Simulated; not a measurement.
# Sensitivity of the G0W0 gap of Ta2O5 (P2/m)

A base run on Ta2O5 (P2/m), then changed inputs.

Method: G0W0 on LDA, plane waves, PAW; PAW set soft_1.

## Step 1: The starting structure

The structure is monoclinic, space group P2/m (No. 10). Conventional cell: a = 3.841 Å, b = 3.863 Å, c = 6.778 Å, α = 90.00°, β = 105.57°, γ = 90.00°. Nearest to Ta lie 6 O at 1.90 to 2.21 Å. Nearest to O lie 2 Ta at 1.93 Å. Nearest to O lie 3 Ta at 1.98 to 2.21 Å. Nearest to O lie 2 Ta at 1.90 Å. Farther neighbours and most contacts between anions are not listed.

The cell and positions are those that the Materials Project relaxed with its own functionals (PBE, PBE+U or r2SCAN), kept fixed. Spin-orbit coupling is left out unless a step names it.

## Step 2: The base run: 4×4×2 mesh, 219 empty bands, screening to 100 eV, PAW set soft_1 files

G0W0 replaces the xc potential by the self-energy, built once from these orbitals. Only a window of levels is corrected, while the sums run over the empty bands that the input names. This step takes PAW set soft_1 files.

The input, input.yaml:

```yaml
crystal:
  lattice:
    - [3.8414080139, 0.0, 0.0]
    - [0.0, 3.86271575, 0.0]
    - [-1.8189421445, 0.0, 6.5289594201]
  atoms:
    - { symbol: Ta, position: [0.64953073, 0.0, 0.79131453] }
    - { symbol: Ta, position: [0.35046927, 0.0, 0.20868547] }
    - { symbol: O, position: [0.6621243, 0.5, 0.79832929] }
    - { symbol: O, position: [0.3378757, 0.5, 0.20167071] }
    - { symbol: O, position: [0.18976057, 0.0, 0.87062125] }
    - { symbol: O, position: [0.81023943, 0.0, 0.12937875] }
    - { symbol: O, position: [0.5, 0.0, 0.5] }
kpoints:
  mp_grid: { grid: [4, 4, 2] }
hamiltonian:
  xc: lda
  pseudopotentials: { kind: paw, paw: { folder: soft_1 }, xc_functional: pbe }
scf:
  occupations: { method: fixed }
gw:
  n_empty_bands: 219
  ecut_chi: 100
  qp_bands: [v2, c2]
  qp_kpoints: band_edges
  screening: { model: contour_deformation }
```

Launch:

```console
$ dft run input.yaml --threads 2 --pin off --max-ram 92160MiB --backend cuda --events-out ev --progress --plain --runs-dir out --devices 1 --max-vram 13GiB
```

Numbers of over 12 decimals in the logs are rounded to 6 here.

What it wrote:

```text
GPUs: using 1 of 1 available (devices: 1).
Engine: dft, x86_64-unknown-linux-gnu
Pseudopotentials: kind: paw
Pseudopotential: Ta, paw, valence charge 13, recommended cutoff 420 eV (normal), soft_1/Ta.paw
Pseudopotential: O, paw, valence charge 6, recommended cutoff 420 eV (normal), soft_1/O.paw
Functional definition: SPW92
  exchange = slater_x
  correlation = pw_c
device memory: the entry about to start is reckoned to put 1.0 GiB on a device that reports 48.7 GiB free (of which the cap on the GPU budget leaves the run 13.0 GiB)
GPU FFT provider: cuFFT
GPU libraries: cuBLAS 13.8.2, cuFFT 12.4.0, cuSOLVER 12.3.4
Crystal: 7 atoms, lattice volume = 96.878 Å³
Basis set: ecut = 420 eV, 1913 PW (Γ)
Bands: 35, of which v1, the nominal top of the filled ones, is band 28 counted from 1 (27 counted from 0)
Symmetry: 4 space group operations
Space group: P2/m (ITA 10), of the structure as read, at distance tolerance 4.6e-5 Å
k-points: 18 of 32
Non-local potential: Ta, projectors of the file, l = 0: 3, l = 1: 2, l = 2: 2, l = 3: 1
Non-local potential: O, projectors of the file, l = 0: 2, l = 1: 2, l = 2: 1
PAW form: soft (Blöchl's): semilocal exchange-correlation on the pseudo side does not see the compensation charge
PAW frozen core: Ta, regenerated for the run's functional, and the local potential with it (the file was generated under x = pbe(κ = 0.804, μ = 0.219515), c = pbe(β = 0.066725))
PAW frozen core: O, regenerated for the run's functional, and the local potential with it (the file was generated under x = pbe(κ = 0.804, μ = 0.219515), c = pbe(β = 0.066725))
PAW one-centre angular grid: Ta, 590 points (default); XC on 64 Gauss nodes
PAW one-centre angular grid: O, 110 points (default); XC on 64 Gauss nodes
Initial density: superposition of atomic densities (chi_scale 0.1, normalization cell, long waves kept (reshape's long-wave potential 0.02 eV rms))
Initial wavefunctions: pseudopotential atomic-orbital guess
GPU buffer pool allocated for 34992 grid points (all kernels)
GPU transforms: local potential and band sums: pruned to the plane-wave sphere, on 25×25×45
Functional: x = slater, c = lda
SCF iter   1: F=—  HF=-22151.318964 eV  |F-HF|=—  |Δ(HF+E_count)|=         —  Δρ=6.33e-2  dr2=3.45e0  ethr=3.10e-3  ⟨swp⟩=3.7  Hψ=2229  notcnv=0  defer=64
preconditioner: auto → Resta (q_TF=auto, 2.490 Å⁻¹)  ε∞=5.2  [insulator: Δε(μ)=2.581 eV  Ē_g=11.633 eV  n_scr=26 (ndim 8)  ℏωp=23.9 eV  f_vac=0.085  ε∞_Penn≈5.2]
SCF iter   2: F=—  HF=-22150.678916 eV  |F-HF|=—  |Δ(HF+E_count)|=   6.40e-1  Δρ=3.35e-2  dr2=7.40e-1  ethr=3.10e-3  ⟨swp⟩=2.0  Hψ=1117  notcnv=0  defer=59
SCF iter   3: F=—  HF=-22150.522545 eV  |F-HF|=—  |Δ(HF+E_count)|=   1.56e-1  Δρ=1.49e-2  dr2=2.51e-1  ethr=1.32e-3  ⟨swp⟩=2.1  Hψ=902  notcnv=0  defer=83
[...]
E_kinetic    = 1608.360761
  E_local      = -4417.567659  (includes V_loc(G=0)·N_el)
  E_nonlocal   = 264.581273
  E_hartree    = 1662.831609
  E_xc         = -982.040109
  E_vxc        = -911.709349  (∫ρ·V_xc dr)
  E_paw        = -16875.600497  (= ΣΔE_a)
  E_vpaw       = -438.608796  (= ΣTr[D̂ρ^β])
  E_aug_tail   = 0.004222  (compensation charges beyond the density's cutoff)
  E_ewald      = -3412.031471
  E_core_change = 1.002601  (= ΣΔE_core)
  E_smearing   = -0.000000  (= −TS)
  E_closure    = -0.000000  (closes the sum)
  Σ components = -22150.459271   (vs F -22150.459271, Δ=0.00e0)
--- Band table (eV; the first three rows and the last of 18) ---
  k-point 0: bands = [... 24 lower, 5.7027, 5.8061, 6.0064, 6.0231, 8.8009, 9.1958, 9.3494, 10.8723, ... 3 higher]
  k-point 1: bands = [... 24 lower, 5.7068, 5.7485, 5.8399, 5.8403, 8.7603, 9.2407, 9.3234, 10.7121, ... 3 higher]
  k-point 2: bands = [... 24 lower, 4.7095, 5.1459, 5.2377, 5.9826, 10.4151, 10.8179, 10.8907, 10.9877, ... 3 higher]
  k-point 17: bands = [... 24 lower, 4.6448, 5.9312, 6.5287, 6.6540, 9.7217, 11.5962, 12.1426, 12.7537, ... 3 higher]
--- G₀W₀: contour deformation, 6 samples at zero and on the imaginary axis and 1 off it, 32 q-points, 219 empty bands' worth ---
  eigenvalues of the whole cell's RPA ε∞ on this k-mesh (on a slab, of 1 + 4πα/V) = 4.8028, 4.9763, 7.5450; static W/v taken at q = 0 is 0.176485
  gw.qp_kpoints: band_edges: 12 of 18 stored k-points solved, in 1 pass; an edge of the gap read off the rows below is read off those points alone
    valence top: of the k-points left out ik 3 came nearest to being solved in a further pass, in band 28 (counted from 1, as in the quasiparticle table): it holds the edge there only if its correction is more favourable than any solved in that band by at least 0.501 eV; those differ by 0.075 eV
    conduction bottom: of the k-points left out ik 15 came nearest to being solved in a further pass, in band 29 (counted from 1, as in the quasiparticle table): it holds the edge there only if its correction is more favourable than any solved in that band by at least 0.922 eV; those differ by 0.134 eV
    ik  band        ε_KS         Σx   Σc(E_QP)       V_xc       Z   E_QP_lin       E_QP  E_QP is
     0    27      6.0064   -27.6995     4.7663   -22.6878  0.7443     5.7599     5.7608  root
     0    28      6.0231   -25.4893     4.5308   -20.7416  0.7268     5.8053     5.8062  root
     0    29      8.8009   -13.1697    -4.4791   -18.8464  0.7943    10.0188     9.9983  root
     0    30      9.1958   -13.3864    -4.6783   -19.3027  0.7900    10.4575    10.4338  root
     1    27      5.8399   -27.6562     4.6934   -22.7075  0.7461     5.5834     5.5845  root
     1    28      5.8403   -24.9707     4.5254   -20.1970  0.7228     5.5907     5.5920  root
     1    29      8.7603   -13.1103    -4.4630   -18.7651  0.7949     9.9721     9.9520  root
     1    30      9.2407   -13.4450    -4.7043   -19.3942  0.7893    10.5099    10.4856  root
[...]
17    27      6.5287   -26.1649     4.8220   -21.1444  0.7297     6.3295     6.3302  root
    17    28      6.6540   -26.3653     4.8292   -21.3515  0.7296     6.4688     6.4694  root
    17    29      9.7217   -13.5156    -4.9232   -19.7630  0.7804    11.0777    11.0459  root
    17    30     11.5962   -15.1255    -5.3461   -21.8967  0.7449    13.0681    13.0213  root
[key lines of the parts left out:]
SCF converged after 11 iterations
Free energy (F): -22150.459271 eV
Fermi energy:    6.653993 eV
```

It took 18 s on 1 × NVIDIA H100 80GB HBM3 (shared by 6 runs) with 2 threads of AMD EPYC 7R13 (Zen 3), shared host; peak memory 1.3 GiB; 27 s of CPU time.

The column dr2 measures how far the density is from self-consistency, as an energy; F and HF (Harris–Foulkes) agree once it is small.

Numbers from this step:

```yaml
bands_summed: 247
rpa_eps_infinity_on_this_mesh_eigenvalues: 4.803, 4.976, 7.545
plane_waves_in_the_screening_matrix: 221
q_points_in_the_mesh: 32
g0w0_gap_on_the_mesh: 3.483 eV
k_of_the_valence_top: -0.5, -0.5, -0.5
k_of_the_conduction_bottom: 0, 0, -0.5
starting_gap_on_the_mesh: 2.106 eV
z_at_the_valence_top: 0.7296
z_at_the_conduction_bottom: 0.7949
least_direct_g0w0_gap_on_the_computed_points: 4.192 eV
```

The gap on the mesh goes from 2.11 eV to 3.48 eV, a correction of +1.38 eV. Between the two edge states, bare exchange in place of the xc potential would open the gap by 10.67 eV, and correlation takes back 9.29 eV.

## Step 3: Variant: larger pair-density box

Changes to input.yaml since step 2:

```diff
@@ -26 +26,2 @@
   screening: { model: contour_deformation }
+  ecutfock_ratio: 2
```

What it wrote:

```text
GPUs: using 1 of 1 available (devices: 1).
[...]
GPU FFT provider: cuFFT
GPU libraries: cuBLAS 13.8.2, cuFFT 12.4.0, cuSOLVER 12.3.4
Crystal: 7 atoms, lattice volume = 96.878 Å³
Basis set: ecut = 420 eV, 1913 PW (Γ)
Bands: 35, of which v1, the nominal top of the filled ones, is band 28 counted from 1 (27 counted from 0)
Symmetry: 4 space group operations
[...]
k-points: 18 of 32
[...]
GPU buffer pool allocated for 34992 grid points (all kernels)
[...]
SCF iter   1: F=—  HF=-22151.318964 eV  |F-HF|=—  |Δ(HF+E_count)|=         —  Δρ=6.33e-2  dr2=3.45e0  ethr=3.10e-3  ⟨swp⟩=3.7  Hψ=2229  notcnv=0  defer=64
[...]
SCF iter  11: F=-22150.459271 eV  HF=-22150.459271 eV  |F-HF|=1.50e-8  |Δ(HF+E_count)|=   5.15e-9  Δρ=4.96e-6  dr2=2.46e-8  ethr=1.79e-10  ⟨swp⟩=10.0  Hψ=1858  notcnv=0
SCF 1 converged in 11 iterations: F = -22150.459271 eV  dr2 = 2.46e-8
[...]
NSCF: frozen V_eff on 18 k-points
[...]
G₀W₀ screening: q 1/18
[... further progress lines ...]
[...]
SCF converged after 11 iterations
Free energy (F): -22150.459271 eV
[...]
Internal energy: -22150.459271 eV  (E = F + TS)
E sigma→0 (E₀):  -22150.459271 eV
Fermi energy:    6.653993 eV
[...]
--- Band table (eV; the first three rows and the last of 18) ---
  k-point 0: bands = [... 24 lower, 5.7027, 5.8061, 6.0064, 6.0231, 8.8009, 9.1958, 9.3494, 10.8723, ... 3 higher]
  k-point 1: bands = [... 24 lower, 5.7068, 5.7485, 5.8399, 5.8403, 8.7603, 9.2407, 9.3234, 10.7121, ... 3 higher]
  k-point 2: bands = [... 24 lower, 4.7095, 5.1459, 5.2377, 5.9826, 10.4151, 10.8179, 10.8907, 10.9877, ... 3 higher]
  k-point 17: bands = [... 24 lower, 4.6448, 5.9312, 6.5287, 6.6540, 9.7217, 11.5962, 12.1426, 12.7537, ... 3 higher]
[...]
0    27      6.0064   -27.6995     4.7663   -22.6878  0.7443     5.7599     5.7608  root
     0    28      6.0231   -25.4893     4.5308   -20.7416  0.7268     5.8053     5.8062  root
     0    29      8.8009   -13.1697    -4.4791   -18.8464  0.7943    10.0188     9.9983  root
     0    30      9.1958   -13.3864    -4.6783   -19.3027  0.7900    10.4575    10.4338  root
     1    27      5.8399   -27.6562     4.6934   -22.7075  0.7461     5.5834     5.5845  root
     1    28      5.8403   -24.9707     4.5254   -20.1970  0.7228     5.5907     5.5920  root
     1    29      8.7603   -13.1103    -4.4630   -18.7651  0.7949     9.9721     9.9520  root
     1    30      9.2407   -13.4450    -4.7043   -19.3942  0.7893    10.5099    10.4856  root
[...]
17    27      6.5287   -26.1649     4.8220   -21.1444  0.7297     6.3295     6.3302  root
    17    28      6.6540   -26.3653     4.8292   -21.3515  0.7296     6.4688     6.4694  root
    17    29      9.7217   -13.5156    -4.9232   -19.7630  0.7804    11.0777    11.0459  root
    17    30     11.5962   -15.1255    -5.3461   -21.8967  0.7449    13.0681    13.0213  root
```

Elapsed: 26 s, on 1 × NVIDIA H100 80GB HBM3 (shared by 6 runs) with 2 threads; peak memory 1.3 GiB.

The G0W0 gap on the mesh is 3.483 eV.

Against the base:

```csv
setting,base,variant
ecutfock ratio,-,2
```

```csv
quantity,variant,base
starting gap on the mesh,2.106,2.106
G0W0 gap on the mesh,3.483,3.483
least direct G0W0 gap on the computed points,4.192,4.192
Z at the valence top,0.730,0.730
Z at the conduction bottom,0.795,0.795
```

## Step 4: Summary of results

| Property | Result |
| --- | --- |
| base | 3.48 eV, 18 s |
| larger pair-density box | 3.48 eV, 26 s |

In words: Larger pair-density box: the gap moves by +0.00 eV. All runs here use a coarse mesh and modest cutoffs; they test settings and are not final values. The 4×4×2 mesh is coarse for this cell (its supercell is 14 Å along the shortest edge). The RPA ε∞ on it, from the LDA start, is 4.80, 4.98 and 7.55; such meshes misread the long-range screening, most where the gap is narrow. The many-body steps are scalar-relativistic: spin-orbit coupling is not in them.

[Paths, hosts, dates, memory and timing lines, banners, echoed tables and standing remarks are left out of the program output.]

[Logs are printed without paths, hosts, clocks, repeated set-up lines and the standing remarks that a program may print on its own settings, such as how far it seeks lower states.]

[Runs of the session that timed out or met a known fault of the program may be left out.]

[Cells called generated may have been cut or substituted from an entry of the Crystallography Open Database or the Materials Project.]

[Hosts, paths, dates, database ids (printed as entryN), source tags and the programs' standing remarks are cut or masked in the printed files.]
